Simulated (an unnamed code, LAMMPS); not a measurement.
# Local environments in liquid propylene carbonate at 300 K (117 atoms)

Density of this cell: 1.20 g/cm³. The cell holds 117 atoms: 36 C, 27 O and 54 H. Cell: a = 10.830 Å, b = 10.830 Å, c = 10.830 Å, α = 90.0°, β = 90.0°, γ = 90.0°. 9 propylene carbonate placed at random, at 1.2 g/cm³; overlaps pushed apart, then 10 ps at 400 K with MMFF94 bonds, angles, torsions, charges and radii (Halgren, J. Comput. Chem. 17, 490 (1996)) in harmonic and 12-6 forms. Snapshot after 20 ps at 300 K and fixed volume.

Method: Kohn-Sham DFT, PBE+D4, PAW (set soft_2), plane waves (unnamed code; cutoff 420 eV, Γ point, gaussian smearing of 0.025 eV), at the geometry as built.

The whole cell was solved; only parts of it are printed.

A closer look about C31, which bears the longest force: 46 atoms, nearest first, numbered in the order of the input, with positions taken from that point.

```csv
atom,x,y,z,distance (Å),Löwdin charge (e),Fx,Fy,Fz (eV/Å)
C31,0.00,0.00,0.00,0.00,0.69,-0.96,-4.21,-0.47
O32,0.06,-1.25,-0.15,1.26,-0.43,0.66,3.54,0.66
O30,-0.17,0.86,-1.03,1.36,-0.26,0.58,-1.31,0.28
O33,-0.14,0.63,1.21,1.37,-0.27,1.26,-2.50,0.26
C29,-0.08,2.11,-0.37,2.15,-0.06,-1.42,2.36,-1.90
C28,-0.74,1.84,0.89,2.18,0.09,1.29,3.52,1.44
H37,-1.71,1.62,0.66,2.45,0.21,-3.10,-0.13,-0.17
H39,0.95,2.31,-0.22,2.51,0.20,1.48,0.76,0.07
H65,1.93,-0.79,-2.00,2.89,0.19,0.09,-0.52,-0.15
O111,-2.57,-1.33,0.78,3.00,-0.28,-0.17,-1.37,-1.79
H115,-1.57,-0.92,2.48,3.08,0.17,-0.52,-0.03,0.05
H38,-0.61,2.88,-0.97,3.10,0.21,0.52,-0.42,0.22
H60,3.00,-1.24,0.10,3.25,0.20,-0.26,-0.41,-0.06
H103,0.81,-2.34,2.12,3.26,0.19,0.47,0.13,-0.07
H90,0.29,-3.04,-1.53,3.41,0.24,-0.54,1.06,0.73
O59,3.00,1.21,-1.16,3.44,-0.29,-0.28,1.82,0.63
C106,-2.63,-1.14,2.17,3.59,0.12,1.99,3.13,0.07
H51,-1.76,0.82,-3.03,3.60,0.20,-0.06,-0.69,0.19
C27,-0.52,3.00,1.93,3.61,-0.47,-0.22,-1.22,-0.53
C109,-2.45,-2.70,0.58,3.69,0.70,-0.35,-0.22,-0.84
H36,0.56,3.17,1.97,3.77,0.20,-0.22,0.21,0.26
C55,2.93,-0.56,-2.40,3.83,-0.06,0.44,-1.42,-0.27
C57,2.66,1.58,-2.42,3.93,0.70,-0.67,1.41,0.43
H112,-3.19,0.91,2.12,3.94,0.21,0.08,0.63,0.14
C54,3.77,0.07,-1.39,4.02,0.10,0.02,-2.85,1.41
C53,3.95,-0.82,-0.22,4.04,-0.46,0.52,0.92,1.96
H34,-0.90,2.68,2.90,4.05,0.20,0.13,-0.09,0.28
O110,-2.40,-3.26,-0.49,4.08,-0.40,0.39,0.72,0.41
H50,-3.02,-1.21,-2.60,4.16,0.23,-0.14,-0.09,1.15
C94,1.52,-3.10,2.49,4.26,-0.07,-0.32,2.75,0.83
C81,0.53,-3.43,-2.48,4.27,-0.09,0.46,-0.54,-0.78
O6,-3.30,2.47,-1.11,4.27,-0.41,-0.13,1.08,1.06
O56,2.83,0.55,-3.24,4.34,-0.26,-1.03,0.70,-2.41
O82,0.60,-2.44,-3.56,4.35,-0.28,-1.15,-0.91,0.61
C105,-3.55,-0.02,2.52,4.35,-0.45,0.47,0.02,0.42
H61,4.30,-0.24,0.68,4.36,0.19,0.08,-0.43,-0.61
H23,0.70,0.45,4.31,4.39,0.21,-0.69,-0.61,-1.44
H35,-1.06,3.94,1.69,4.42,0.22,0.24,-0.50,-0.37
O58,2.25,2.67,-2.72,4.42,-0.39,-0.07,0.36,-0.29
C42,-2.18,0.24,-3.87,4.45,-0.07,3.34,-1.10,0.27
O95,2.36,-3.52,1.48,4.49,-0.27,0.51,-1.22,-2.20
O108,-2.52,-3.37,1.77,4.56,-0.29,0.15,0.40,-0.04
H52,-1.37,-0.33,-4.38,4.60,0.20,-0.01,0.52,-0.08
C107,-3.07,-2.37,2.68,4.71,-0.07,-0.39,-2.68,1.57
H104,2.18,-2.69,3.22,4.72,0.23,0.35,0.55,1.20
H64,3.45,-1.36,-2.93,4.72,0.22,-0.27,-0.41,-0.22
```

A closer look about O84, picked at random: 34 atoms, nearest first, numbered in the order of the input, with positions taken from that point.

```csv
atom,x,y,z,distance (Å),Löwdin charge (e),Fx,Fy,Fz (eV/Å)
O84,0.00,0.00,0.00,0.00,-0.42,-0.26,0.53,-0.28
C83,0.19,-0.59,1.03,1.21,0.70,0.88,-0.31,-1.24
O85,-0.26,-1.87,1.22,2.25,-0.28,0.00,1.49,0.25
O82,1.01,-0.13,2.01,2.26,-0.28,-1.15,-0.91,0.61
H52,-0.96,1.98,1.19,2.50,0.20,-0.01,0.52,-0.08
H47,-2.63,-0.26,0.76,2.75,0.20,0.75,-0.12,0.60
H116,-2.31,-0.18,-1.57,2.79,0.22,0.17,-0.65,0.32
H102,0.08,-1.66,-2.29,2.83,0.20,1.18,-0.09,0.94
H100,2.00,-2.32,-0.41,3.09,0.22,0.37,1.01,1.07
H23,1.12,2.76,-0.96,3.13,0.21,-0.69,-0.61,-1.44
H22,1.25,2.82,0.69,3.16,0.22,0.29,-0.04,1.15
C93,1.17,-1.96,-2.39,3.30,0.11,-3.58,-0.27,2.31
H104,2.59,-0.38,-2.04,3.32,0.23,0.35,0.55,1.20
H115,-1.16,1.39,-2.78,3.32,0.17,-0.52,-0.03,0.05
H103,1.22,-0.03,-3.15,3.37,0.19,0.47,0.13,-0.07
C80,-0.10,-2.14,2.61,3.38,0.10,0.65,-0.41,0.79
C81,0.95,-1.12,3.09,3.42,-0.09,0.46,-0.54,-0.78
C94,1.94,-0.79,-2.77,3.47,-0.07,-0.32,2.75,0.83
C40,-3.29,0.55,1.06,3.50,-0.50,0.15,0.09,-0.72
C42,-1.77,2.55,1.70,3.53,-0.07,3.34,-1.10,0.27
C92,1.67,-2.86,-1.25,3.54,-0.49,-0.90,0.11,-1.42
H48,-3.56,0.97,0.10,3.69,0.18,-0.25,0.64,-0.55
C14,1.41,3.41,-0.18,3.70,-0.47,0.22,1.97,-0.43
C107,-2.66,-0.06,-2.59,3.71,-0.07,-0.39,-2.68,1.57
H99,0.87,-3.51,-0.94,3.74,0.21,-0.09,-0.45,0.01
H26,3.02,1.87,-1.26,3.77,0.17,0.73,0.76,0.10
H89,-1.02,-1.95,3.14,3.83,0.21,-0.63,-0.11,0.09
C41,-2.86,1.60,2.06,3.87,0.09,2.17,-1.80,-0.29
H73,-2.23,-3.23,0.57,3.97,0.21,1.16,0.55,-0.17
C106,-2.22,1.17,-3.10,3.98,0.12,1.99,3.13,0.07
H91,1.92,-1.59,3.23,4.08,0.21,0.46,-0.03,-0.43
H50,-2.61,1.10,2.97,4.10,0.23,-0.14,-0.09,1.15
H90,0.70,-0.73,4.04,4.16,0.24,-0.54,1.06,0.73
O108,-2.11,-1.06,-3.50,4.22,-0.29,0.15,0.40,-0.04
```

Length of the force by element:

```csv
element,coordination,atoms,mean length of the force (eV/Å),spread,least,most
C,all,36,2.34,1.07,0.304,4.35
H,all,54,0.960,0.522,0.0962,3.10
O,all,27,1.82,0.872,0.430,3.66
```

Löwdin charges by element (they lack the spilled electrons, 0.041 e an atom on average):

```csv
element,coordination,atoms,mean charge (e),spread,least,most
C,all,36,0.0654,0.421,-0.496,0.705
H,all,54,0.205,0.0146,0.167,0.236
O,all,27,-0.321,0.067,-0.438,-0.240
```

The force components of 1.1 eV/Å r.m.s. hold both thermal displacement and the mismatch between the potential that made the cell and DFT, above all in bond lengths inside molecules. The network of contacts between molecules at the start is that of the classical potential that made the cell, and needn't be the one that DFT or experiment would give. The density was typed from a rule of thumb and may lie off the real one at this temperature. Only the Γ point is sampled, in a cell whose shortest periodic width is 11 Å. The Löwdin charges lack the electrons that the projection spills, 0.041 e an atom on average.

Cost of the run (unnamed code, SCF and DOS, PBE+D4, H6C4O3, 117 atoms, k-mesh 1×1×1, cutoff 420 eV): 12 s of wall time on 4 threads of AMD EPYC 9R45 (Zen 5), shared host.

[Logs are printed without paths, hosts, clocks, repeated set-up lines and the standing remarks that a program may print on its own settings, such as how far it seeks lower states.]

[Hosts, paths, dates, database ids (printed as entryN), source tags and the programs' standing remarks are cut or masked in the printed files.]

[The MMFF94 radii named for the starting cell were scaled by 0.96; in molecules described by MMFF94, hydrogen bound to N, O or S took a small fixed 12-6 site in their place.]
